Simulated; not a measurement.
# Magnetic state of V2Cu2O7 (Blossite) from several starts

Aim: find out whether V2Cu2O7 (Blossite) carries moments, and which collinear order costs least.

Calculated with an electronic-structure code; PBEsol with U = 6 eV on Cu d and U = 3.2 eV on V d; plane-wave spin-polarised DFT, collinear, default PAW files, self-consistent single point.

This is a report of a sequence of runs, with most program output left out.

In doubt: warnings of the run leave room for a lower electronic state (step 2), so energies may not be the lowest and differences between runs may mislead.

## (1) Set-up

Symmetry: Fdd2, No. 43, orthorhombic system. Conventional cell: a = 8.392 Å, b = 20.676 Å, c = 6.446 Å, α = 90.00°, β = 90.00°, γ = 90.00°. Nearest to V lie 4 O at 1.64 to 1.76 Å. Nearest to Cu lie 4 O at 1.92 to 1.95 Å. Nearest to O lie 1 V at 1.68 Å and 1 Cu at 1.92 Å. Nearest to O lie 1 V at 1.64 Å and 1 Cu at 1.94 Å. Nearest to O lie 1 V at 1.76 Å and 2 Cu at 1.95 Å. Nearest to O lie 2 V at 1.75 Å. Farther neighbours and most contacts between anions are not listed.

## (2) Run 1 (ferro ++++++++)

The first start has every moment pointing the same way.

Contents of input.yaml:

```yaml
crystal:
  lattice:
    - [0.0, 10.338, 3.223]
    - [4.196, 0.0, 3.223]
    - [4.196, 10.338, 0.0]
  atoms:
    - { symbol: V, position: [0.0608, 0.4736, 0.8368], spin: 2.0 }
    - { symbol: V, position: [0.4736, 0.0608, 0.6288], spin: 2.0 }
    - { symbol: V, position: [0.4132, 0.6212, 0.1892], spin: 2.0 }
    - { symbol: V, position: [0.6212, 0.4132, 0.7764], spin: 2.0 }
    - { symbol: Cu, position: [0.552, 0.948, 0.2798], spin: 1.0 }
    - { symbol: Cu, position: [0.948, 0.552, 0.2202], spin: 1.0 }
    - { symbol: Cu, position: [0.9702, 0.0298, 0.698], spin: 1.0 }
    - { symbol: Cu, position: [0.0298, 0.9702, 0.302], spin: 1.0 }
    - { symbol: O, position: [0.8601, 0.2335, 0.9631] }
    - { symbol: O, position: [0.2335, 0.8601, 0.9433] }
    - { symbol: O, position: [0.2869, 0.3067, 0.3899] }
    - { symbol: O, position: [0.3067, 0.2869, 0.0165] }
    - { symbol: O, position: [0.9162, 0.5486, 0.0746] }
    - { symbol: O, position: [0.5486, 0.9162, 0.4606] }
    - { symbol: O, position: [0.1754, 0.7894, 0.3338] }
    - { symbol: O, position: [0.7894, 0.1754, 0.7014] }
    - { symbol: O, position: [0.1799, 0.7635, 0.6081] }
    - { symbol: O, position: [0.7635, 0.1799, 0.4485] }
    - { symbol: O, position: [0.6419, 0.8015, 0.0701] }
    - { symbol: O, position: [0.8015, 0.6419, 0.4865] }
    - { symbol: O, position: [0.3457, 0.3457, 0.6543] }
    - { symbol: O, position: [0.5957, 0.5957, 0.9043] }
magnetization:
  spin_polarized: true
kpoints:
  mp_grid: { grid: [6, 6, 6] }
hamiltonian:
  xc: pbesol
  hubbard:
    sites: [{ species: Cu, l: d, u_eff: 6.0 }, { species: V, l: d, u_eff: 3.2 }]
    projectors: ortho-atomic
scf:
  occupations: { method: fermi_dirac, width: 0.1 }
checkpoint:
  write: ground.run
  compress: false
  write_wavefunctions: false
  write_every: 100000
```

Command:

```sh
$ dft run input.yaml --threads 16 --pin off --max-ram 30720MiB --backend cpu --events-out ev --progress --plain --runs-dir out
```

Wall time 2.6 min (16 threads of Arm Neoverse V2, shared host); peak memory 6.4 GiB.

Site moment by atom:

```tsv
atom	site moment (μB)
V1	-0.004
V2	0.004
V3	0.004
V4	-0.004
Cu5	0.653
Cu6	-0.653
Cu7	-0.653
Cu8	0.653
O9	0.049
O10	-0.049
O11	-0.049
O12	0.049
O13	-0.033
O14	0.034
O15	0.034
O16	-0.033
O17	0.000
O18	0.000
O19	0.000
O20	0.000
O21	0.000
O22	0.000
```

The run ends antiferromagnetic, with moments up to 0.653 μB; some typed moments turned over.

## (3) Start 2: antiferro +−+−−−++

Opposed moments come next; the k mesh has the same density, so that energies compare.

To compare like with like, the orbital state of the lowest run so far is carried over.

Contents of input.yaml:

```yaml
crystal:
  lattice:
    - [0.0, 10.338, 3.223]
    - [4.196, 0.0, 3.223]
    - [4.196, 10.338, 0.0]
  atoms:
    - { symbol: V, position: [0.0608, 0.4736, 0.8368], spin: 2.0 }
    - { symbol: V, position: [0.4736, 0.0608, 0.6288], spin: -2.0 }
    - { symbol: V, position: [0.4132, 0.6212, 0.1892], spin: 2.0 }
    - { symbol: V, position: [0.6212, 0.4132, 0.7764], spin: -2.0 }
    - { symbol: Cu, position: [0.552, 0.948, 0.2798], spin: -1.0 }
    - { symbol: Cu, position: [0.948, 0.552, 0.2202], spin: -1.0 }
    - { symbol: Cu, position: [0.9702, 0.0298, 0.698], spin: 1.0 }
    - { symbol: Cu, position: [0.0298, 0.9702, 0.302], spin: 1.0 }
    - { symbol: O, position: [0.8601, 0.2335, 0.9631] }
    - { symbol: O, position: [0.2335, 0.8601, 0.9433] }
    - { symbol: O, position: [0.2869, 0.3067, 0.3899] }
    - { symbol: O, position: [0.3067, 0.2869, 0.0165] }
    - { symbol: O, position: [0.9162, 0.5486, 0.0746] }
    - { symbol: O, position: [0.5486, 0.9162, 0.4606] }
    - { symbol: O, position: [0.1754, 0.7894, 0.3338] }
    - { symbol: O, position: [0.7894, 0.1754, 0.7014] }
    - { symbol: O, position: [0.1799, 0.7635, 0.6081] }
    - { symbol: O, position: [0.7635, 0.1799, 0.4485] }
    - { symbol: O, position: [0.6419, 0.8015, 0.0701] }
    - { symbol: O, position: [0.8015, 0.6419, 0.4865] }
    - { symbol: O, position: [0.3457, 0.3457, 0.6543] }
    - { symbol: O, position: [0.5957, 0.5957, 0.9043] }
magnetization:
  spin_polarized: true
kpoints:
  mp_grid: { grid: [6, 6, 6] }
hamiltonian:
  xc: pbesol
  hubbard:
    occupation_matrices:
      a0_more:
        matrix:
          - [0.3335, -0.028, 0.0, -0.0142, -0.0315]
          - [-0.028, 0.318, 0.0185, -0.01, -0.0089]
          - [0.0, 0.0185, 0.3324, -0.005, 0.0055]
          - [-0.0142, -0.01, -0.005, 0.3102, -0.0005]
          - [-0.0315, -0.0089, 0.0055, -0.0005, 0.3427]
      a0_less:
        matrix:
          - [0.3305, -0.0257, -0.0058, -0.0056, -0.03]
          - [-0.0257, 0.3154, 0.0178, -0.0107, -0.0104]
          - [-0.0058, 0.0178, 0.3415, -0.0051, -0.0039]
          - [-0.0056, -0.0107, -0.0051, 0.297, -0.0054]
          - [-0.03, -0.0104, -0.0039, -0.0054, 0.3455]
      a1_more:
        matrix:
          - [0.3335, 0.028, 0.0, -0.0142, -0.0315]
          - [0.028, 0.318, 0.0185, 0.01, 0.0089]
          - [0.0, 0.0185, 0.3324, 0.005, -0.0055]
          - [-0.0142, 0.01, 0.005, 0.3102, -0.0005]
          - [-0.0315, 0.0089, -0.0055, -0.0005, 0.3427]
      a1_less:
        matrix:
          - [0.3305, 0.0257, 0.0058, -0.0056, -0.03]
          - [0.0257, 0.3154, 0.0178, 0.0107, 0.0104]
          - [0.0058, 0.0178, 0.3415, 0.0051, 0.0039]
          - [-0.0056, 0.0107, 0.0051, 0.297, -0.0054]
          - [-0.03, 0.0104, 0.0039, -0.0054, 0.3455]
      a2_more:
        matrix:
          - [0.3335, -0.028, 0.0, -0.0142, 0.0315]
          - [-0.028, 0.318, -0.0185, -0.01, 0.0089]
          - [0.0, -0.0185, 0.3324, 0.005, 0.0055]
          - [-0.0142, -0.01, 0.005, 0.3102, 0.0005]
          - [0.0315, 0.0089, 0.0055, 0.0005, 0.3427]
      a2_less:
        matrix:
          - [0.3305, -0.0257, 0.0058, -0.0056, 0.03]
          - [-0.0257, 0.3154, -0.0178, -0.0107, 0.0104]
          - [0.0058, -0.0178, 0.3415, 0.0051, -0.0039]
          - [-0.0056, -0.0107, 0.0051, 0.297, 0.0054]
          - [0.03, 0.0104, -0.0039, 0.0054, 0.3455]
      a3_more:
        matrix:
          - [0.3335, 0.028, 0.0, -0.0142, 0.0315]
          - [0.028, 0.318, -0.0185, 0.01, -0.0089]
          - [0.0, -0.0185, 0.3324, -0.005, -0.0055]
          - [-0.0142, 0.01, -0.005, 0.3102, 0.0005]
          - [0.0315, -0.0089, -0.0055, 0.0005, 0.3427]
      a3_less:
        matrix:
          - [0.3305, 0.0257, -0.0058, -0.0056, 0.03]
          - [0.0257, 0.3154, -0.0178, 0.0107, -0.0104]
          - [-0.0058, -0.0178, 0.3415, -0.0051, 0.0039]
          - [-0.0056, 0.0107, -0.0051, 0.297, 0.0054]
          - [0.03, -0.0104, 0.0039, 0.0054, 0.3455]
      a4_more:
        matrix:
          - [0.9866, -0.0029, 0.0011, -0.0008, 0.0021]
          - [-0.0029, 0.9937, 0.0007, 0.0002, 0.0]
          - [0.0011, 0.0007, 0.9939, 0.0001, 0.0003]
          - [-0.0008, 0.0002, 0.0001, 0.9939, 0.0017]
          - [0.0021, 0.0, 0.0003, 0.0017, 0.99]
      a4_less:
        matrix:
          - [0.5335, -0.1166, 0.0473, -0.0871, 0.2295]
          - [-0.1166, 0.9657, 0.0124, -0.0213, 0.0566]
          - [0.0473, 0.0124, 0.989, 0.0088, -0.0229]
          - [-0.0871, -0.0213, 0.0088, 0.9772, 0.0452]
          - [0.2295, 0.0566, -0.0229, 0.0452, 0.8753]
      a5_more:
        matrix:
          - [0.9866, 0.0029, -0.0011, -0.0008, 0.0021]
          - [0.0029, 0.9937, 0.0007, -0.0002, 0.0]
          - [-0.0011, 0.0007, 0.9939, -0.0001, -0.0003]
          - [-0.0008, -0.0002, -0.0001, 0.9939, 0.0017]
          - [0.0021, 0.0, -0.0003, 0.0017, 0.99]
      a5_less:
        matrix:
          - [0.5335, 0.1166, -0.0473, -0.0871, 0.2295]
          - [0.1166, 0.9657, 0.0124, 0.0213, -0.0566]
          - [-0.0473, 0.0124, 0.989, -0.0088, 0.0229]
          - [-0.0871, 0.0213, -0.0088, 0.9772, 0.0452]
          - [0.2295, -0.0566, 0.0229, 0.0452, 0.8753]
      a6_more:
        matrix:
          - [0.9866, -0.0029, -0.0011, -0.0008, -0.0021]
          - [-0.0029, 0.9937, -0.0007, 0.0002, 0.0]
          - [-0.0011, -0.0007, 0.9939, -0.0001, 0.0003]
          - [-0.0008, 0.0002, -0.0001, 0.9939, -0.0017]
          - [-0.0021, 0.0, 0.0003, -0.0017, 0.99]
      a6_less:
        matrix:
          - [0.5335, -0.1166, -0.0473, -0.0871, -0.2295]
          - [-0.1166, 0.9657, -0.0124, -0.0213, -0.0566]
          - [-0.0473, -0.0124, 0.989, -0.0088, -0.0229]
          - [-0.0871, -0.0213, -0.0088, 0.9772, -0.0452]
          - [-0.2295, -0.0566, -0.0229, -0.0452, 0.8753]
      a7_more:
        matrix:
          - [0.9866, 0.0029, 0.0011, -0.0008, -0.0021]
          - [0.0029, 0.9937, -0.0007, -0.0002, 0.0]
          - [0.0011, -0.0007, 0.9939, 0.0001, -0.0003]
          - [-0.0008, -0.0002, 0.0001, 0.9939, -0.0017]
          - [-0.0021, 0.0, -0.0003, -0.0017, 0.99]
      a7_less:
        matrix:
          - [0.5335, 0.1166, 0.0473, -0.0871, -0.2295]
          - [0.1166, 0.9657, -0.0124, 0.0213, 0.0566]
          - [0.0473, -0.0124, 0.989, 0.0088, 0.0229]
          - [-0.0871, 0.0213, 0.0088, 0.9772, -0.0452]
          - [-0.2295, 0.0566, 0.0229, -0.0452, 0.8753]
    sites:
      - { site: 0, l: d, u_eff: 3.2, starting_ns: [{ spin: up, occupation_matrix: a0_more }, { spin: down, occupation_matrix: a0_less }] }
      - { site: 1, l: d, u_eff: 3.2, starting_ns: [{ spin: up, occupation_matrix: a1_less }, { spin: down, occupation_matrix: a1_more }] }
      - { site: 2, l: d, u_eff: 3.2, starting_ns: [{ spin: up, occupation_matrix: a2_more }, { spin: down, occupation_matrix: a2_less }] }
      - { site: 3, l: d, u_eff: 3.2, starting_ns: [{ spin: up, occupation_matrix: a3_less }, { spin: down, occupation_matrix: a3_more }] }
      - { site: 4, l: d, u_eff: 6.0, starting_ns: [{ spin: up, occupation_matrix: a4_less }, { spin: down, occupation_matrix: a4_more }] }
      - { site: 5, l: d, u_eff: 6.0, starting_ns: [{ spin: up, occupation_matrix: a5_less }, { spin: down, occupation_matrix: a5_more }] }
      - { site: 6, l: d, u_eff: 6.0, starting_ns: [{ spin: up, occupation_matrix: a6_more }, { spin: down, occupation_matrix: a6_less }] }
      - { site: 7, l: d, u_eff: 6.0, starting_ns: [{ spin: up, occupation_matrix: a7_more }, { spin: down, occupation_matrix: a7_less }] }
    projectors: ortho-atomic
scf:
  occupations: { method: fermi_dirac, width: 0.1 }
  lower_state_search: "off"
checkpoint:
  write: ground.run
  compress: false
  write_wavefunctions: false
  write_every: 100000
```

Elapsed: 1.9 min, on 16 threads; peak memory 7.8 GiB; 30 min of CPU time.

Site moment by atom:

```tsv
atom	site moment (μB)
V1	-0.030
V2	-0.030
V3	0.030
V4	0.030
Cu5	-0.655
Cu6	-0.655
Cu7	0.655
Cu8	0.655
O9	-0.046
O10	-0.046
O11	0.046
O12	0.046
O13	-0.037
O14	-0.037
O15	0.037
O16	0.037
O17	0.003
O18	0.003
O19	-0.003
O20	-0.003
O21	-0.007
O22	0.007
```

The run ends antiferromagnetic, with moments up to 0.655 μB; some typed moments fell under 0.15 μB, 0.719 meV an atom above the first run in free energy.

## (4) Start 3: antiferro ++−−+−+−

A self-consistent run from these starting moments shows which magnetic state they lead to.

The shells start from the occupation matrices of the lowest run so far, in the hope that the orders share one orbital state.

Edit input.yaml of step 3 so:

```diff
@@ -7,9 +7,9 @@
     - { symbol: V, position: [0.0608, 0.4736, 0.8368], spin: 2.0 }
-    - { symbol: V, position: [0.4736, 0.0608, 0.6288], spin: -2.0 }
-    - { symbol: V, position: [0.4132, 0.6212, 0.1892], spin: 2.0 }
+    - { symbol: V, position: [0.4736, 0.0608, 0.6288], spin: 2.0 }
+    - { symbol: V, position: [0.4132, 0.6212, 0.1892], spin: -2.0 }
     - { symbol: V, position: [0.6212, 0.4132, 0.7764], spin: -2.0 }
-    - { symbol: Cu, position: [0.552, 0.948, 0.2798], spin: -1.0 }
+    - { symbol: Cu, position: [0.552, 0.948, 0.2798], spin: 1.0 }
     - { symbol: Cu, position: [0.948, 0.552, 0.2202], spin: -1.0 }
     - { symbol: Cu, position: [0.9702, 0.0298, 0.698], spin: 1.0 }
-    - { symbol: Cu, position: [0.0298, 0.9702, 0.302], spin: 1.0 }
+    - { symbol: Cu, position: [0.0298, 0.9702, 0.302], spin: -1.0 }
     - { symbol: O, position: [0.8601, 0.2335, 0.9631] }
@@ -150,9 +150,9 @@
       - { site: 0, l: d, u_eff: 3.2, starting_ns: [{ spin: up, occupation_matrix: a0_more }, { spin: down, occupation_matrix: a0_less }] }
-      - { site: 1, l: d, u_eff: 3.2, starting_ns: [{ spin: up, occupation_matrix: a1_less }, { spin: down, occupation_matrix: a1_more }] }
-      - { site: 2, l: d, u_eff: 3.2, starting_ns: [{ spin: up, occupation_matrix: a2_more }, { spin: down, occupation_matrix: a2_less }] }
+      - { site: 1, l: d, u_eff: 3.2, starting_ns: [{ spin: up, occupation_matrix: a1_more }, { spin: down, occupation_matrix: a1_less }] }
+      - { site: 2, l: d, u_eff: 3.2, starting_ns: [{ spin: up, occupation_matrix: a2_less }, { spin: down, occupation_matrix: a2_more }] }
       - { site: 3, l: d, u_eff: 3.2, starting_ns: [{ spin: up, occupation_matrix: a3_less }, { spin: down, occupation_matrix: a3_more }] }
-      - { site: 4, l: d, u_eff: 6.0, starting_ns: [{ spin: up, occupation_matrix: a4_less }, { spin: down, occupation_matrix: a4_more }] }
+      - { site: 4, l: d, u_eff: 6.0, starting_ns: [{ spin: up, occupation_matrix: a4_more }, { spin: down, occupation_matrix: a4_less }] }
       - { site: 5, l: d, u_eff: 6.0, starting_ns: [{ spin: up, occupation_matrix: a5_less }, { spin: down, occupation_matrix: a5_more }] }
       - { site: 6, l: d, u_eff: 6.0, starting_ns: [{ spin: up, occupation_matrix: a6_more }, { spin: down, occupation_matrix: a6_less }] }
-      - { site: 7, l: d, u_eff: 6.0, starting_ns: [{ spin: up, occupation_matrix: a7_more }, { spin: down, occupation_matrix: a7_less }] }
+      - { site: 7, l: d, u_eff: 6.0, starting_ns: [{ spin: up, occupation_matrix: a7_less }, { spin: down, occupation_matrix: a7_more }] }
     projectors: ortho-atomic
```

Run time: 2.1 min. Hardware: 16 threads; peak memory 7.8 GiB; 33 min of CPU time.

Site moment by atom:

```tsv
atom	site moment (μB)
V1	0.006
V2	-0.006
V3	0.006
V4	-0.006
Cu5	0.661
Cu6	-0.661
Cu7	0.661
Cu8	-0.661
O9	0.052
O10	-0.052
O11	0.052
O12	-0.052
O13	-0.023
O14	0.023
O15	-0.023
O16	0.023
O17	0.109
O18	-0.109
O19	0.109
O20	-0.109
O21	0.000
O22	0.000
```

The run ends antiferromagnetic, with moments up to 0.661 μB; some typed moments fell under 0.15 μB, 0.991 meV an atom above the first run in free energy.

## (5) Run 4 (antiferro +−+−+−+−)

The density is converged from the given moments; the state reached depends on that start.

The shells start from the occupation matrices of the lowest run so far, in the hope that the orders share one orbital state.

Edit input.yaml of step 4 so:

```diff
@@ -7,4 +7,4 @@
     - { symbol: V, position: [0.0608, 0.4736, 0.8368], spin: 2.0 }
-    - { symbol: V, position: [0.4736, 0.0608, 0.6288], spin: 2.0 }
-    - { symbol: V, position: [0.4132, 0.6212, 0.1892], spin: -2.0 }
+    - { symbol: V, position: [0.4736, 0.0608, 0.6288], spin: -2.0 }
+    - { symbol: V, position: [0.4132, 0.6212, 0.1892], spin: 2.0 }
     - { symbol: V, position: [0.6212, 0.4132, 0.7764], spin: -2.0 }
@@ -150,4 +150,4 @@
       - { site: 0, l: d, u_eff: 3.2, starting_ns: [{ spin: up, occupation_matrix: a0_more }, { spin: down, occupation_matrix: a0_less }] }
-      - { site: 1, l: d, u_eff: 3.2, starting_ns: [{ spin: up, occupation_matrix: a1_more }, { spin: down, occupation_matrix: a1_less }] }
-      - { site: 2, l: d, u_eff: 3.2, starting_ns: [{ spin: up, occupation_matrix: a2_less }, { spin: down, occupation_matrix: a2_more }] }
+      - { site: 1, l: d, u_eff: 3.2, starting_ns: [{ spin: up, occupation_matrix: a1_less }, { spin: down, occupation_matrix: a1_more }] }
+      - { site: 2, l: d, u_eff: 3.2, starting_ns: [{ spin: up, occupation_matrix: a2_more }, { spin: down, occupation_matrix: a2_less }] }
       - { site: 3, l: d, u_eff: 3.2, starting_ns: [{ spin: up, occupation_matrix: a3_less }, { spin: down, occupation_matrix: a3_more }] }
```

Run time: 74 s. Hardware: 16 threads; peak memory 6.1 GiB; 19 min of CPU time.

The run ends antiferromagnetic, with moments up to 0.661 μB; some typed moments fell under 0.15 μB, 0.991 meV an atom above the first run in free energy.

## (6) Run 5 (antiferro +−−+++−−)

The shells start from the occupation matrices of the lowest run so far, in the hope that the orders share one orbital state.

Edit input.yaml of step 5 so:

```diff
@@ -8,7 +8,7 @@
     - { symbol: V, position: [0.4736, 0.0608, 0.6288], spin: -2.0 }
-    - { symbol: V, position: [0.4132, 0.6212, 0.1892], spin: 2.0 }
-    - { symbol: V, position: [0.6212, 0.4132, 0.7764], spin: -2.0 }
+    - { symbol: V, position: [0.4132, 0.6212, 0.1892], spin: -2.0 }
+    - { symbol: V, position: [0.6212, 0.4132, 0.7764], spin: 2.0 }
     - { symbol: Cu, position: [0.552, 0.948, 0.2798], spin: 1.0 }
-    - { symbol: Cu, position: [0.948, 0.552, 0.2202], spin: -1.0 }
-    - { symbol: Cu, position: [0.9702, 0.0298, 0.698], spin: 1.0 }
+    - { symbol: Cu, position: [0.948, 0.552, 0.2202], spin: 1.0 }
+    - { symbol: Cu, position: [0.9702, 0.0298, 0.698], spin: -1.0 }
     - { symbol: Cu, position: [0.0298, 0.9702, 0.302], spin: -1.0 }
@@ -151,7 +151,7 @@
       - { site: 1, l: d, u_eff: 3.2, starting_ns: [{ spin: up, occupation_matrix: a1_less }, { spin: down, occupation_matrix: a1_more }] }
-      - { site: 2, l: d, u_eff: 3.2, starting_ns: [{ spin: up, occupation_matrix: a2_more }, { spin: down, occupation_matrix: a2_less }] }
-      - { site: 3, l: d, u_eff: 3.2, starting_ns: [{ spin: up, occupation_matrix: a3_less }, { spin: down, occupation_matrix: a3_more }] }
+      - { site: 2, l: d, u_eff: 3.2, starting_ns: [{ spin: up, occupation_matrix: a2_less }, { spin: down, occupation_matrix: a2_more }] }
+      - { site: 3, l: d, u_eff: 3.2, starting_ns: [{ spin: up, occupation_matrix: a3_more }, { spin: down, occupation_matrix: a3_less }] }
       - { site: 4, l: d, u_eff: 6.0, starting_ns: [{ spin: up, occupation_matrix: a4_more }, { spin: down, occupation_matrix: a4_less }] }
-      - { site: 5, l: d, u_eff: 6.0, starting_ns: [{ spin: up, occupation_matrix: a5_less }, { spin: down, occupation_matrix: a5_more }] }
-      - { site: 6, l: d, u_eff: 6.0, starting_ns: [{ spin: up, occupation_matrix: a6_more }, { spin: down, occupation_matrix: a6_less }] }
+      - { site: 5, l: d, u_eff: 6.0, starting_ns: [{ spin: up, occupation_matrix: a5_more }, { spin: down, occupation_matrix: a5_less }] }
+      - { site: 6, l: d, u_eff: 6.0, starting_ns: [{ spin: up, occupation_matrix: a6_less }, { spin: down, occupation_matrix: a6_more }] }
       - { site: 7, l: d, u_eff: 6.0, starting_ns: [{ spin: up, occupation_matrix: a7_less }, { spin: down, occupation_matrix: a7_more }] }
```

The job ended after 1.9 min (16 threads; peak memory 7.8 GiB).

The run ends antiferromagnetic, with moments up to 0.655 μB; some typed moments fell under 0.15 μB, 0.719 meV an atom above the first run in free energy.

## (7) The states side by side

Lowest of the starts tried; no proof of the ground state; magnetic atoms are those with over 0.1 μB in the lowest state with moments; «order kept» is no where a typed moment turned over or fell under 0.15 μB. Ranking, by row:

```tsv
typed order	final state	order kept	energy over the lowest (meV an atom)	energy (meV a magnetic atom)	largest moment (μB)	net moment (μB a cell)	atoms
ferro ++++++++	antiferromagnetic	no	0	0	0.653	0	22
antiferro +--+++--	antiferromagnetic	no	0.719	3.955	0.655	0	22
antiferro +-+---++	antiferromagnetic	no	0.719	3.955	0.655	0	22
antiferro ++--+-+-	antiferromagnetic	no	0.991	5.451	0.661	0	22
antiferro +-+-+-+-	antiferromagnetic	no	0.991	5.451	0.661	0	22
```

## (8) What came out

| Quantity | Value |
| --- | --- |
| lowest state found | antiferromagnetic (typed ferro ++++++++) |
| largest site moment in that state | 0.653 μB |
| net moment a cell in that state | 0 μB |
| next state | antiferromagnetic, 3.95 meV a magnetic atom higher |

In words: Of the runs that finished, the antiferromagnetic state from the start «ferro ++++++++» lies lowest, with moments up to 0.653 μB, 4.0 meV a magnetic atom below the next, another antiferromagnetic state.

Caveats: Only the starts of this study were tried; further patterns, canted and longer-period orders are not in the ranking. The cell is a database entry; whether it is the phase that this substance takes at low temperature was not checked, so the results belong to this structure alone.

[Logs and program files are shortened in this print: banners, set-up blocks, solver, clock and traceback lines can be left out without a mark of their own.]

[Logs are printed without paths, hosts, clocks, repeated set-up lines and the standing remarks that a program may print on its own settings, such as how far it seeks lower states.]

[Hosts, paths, dates, database ids (printed as entryN), source tags and the programs' standing remarks are cut or masked in the printed files.]

[Where a cell is said to come from a database of computed structures, the database is the Materials Project.]
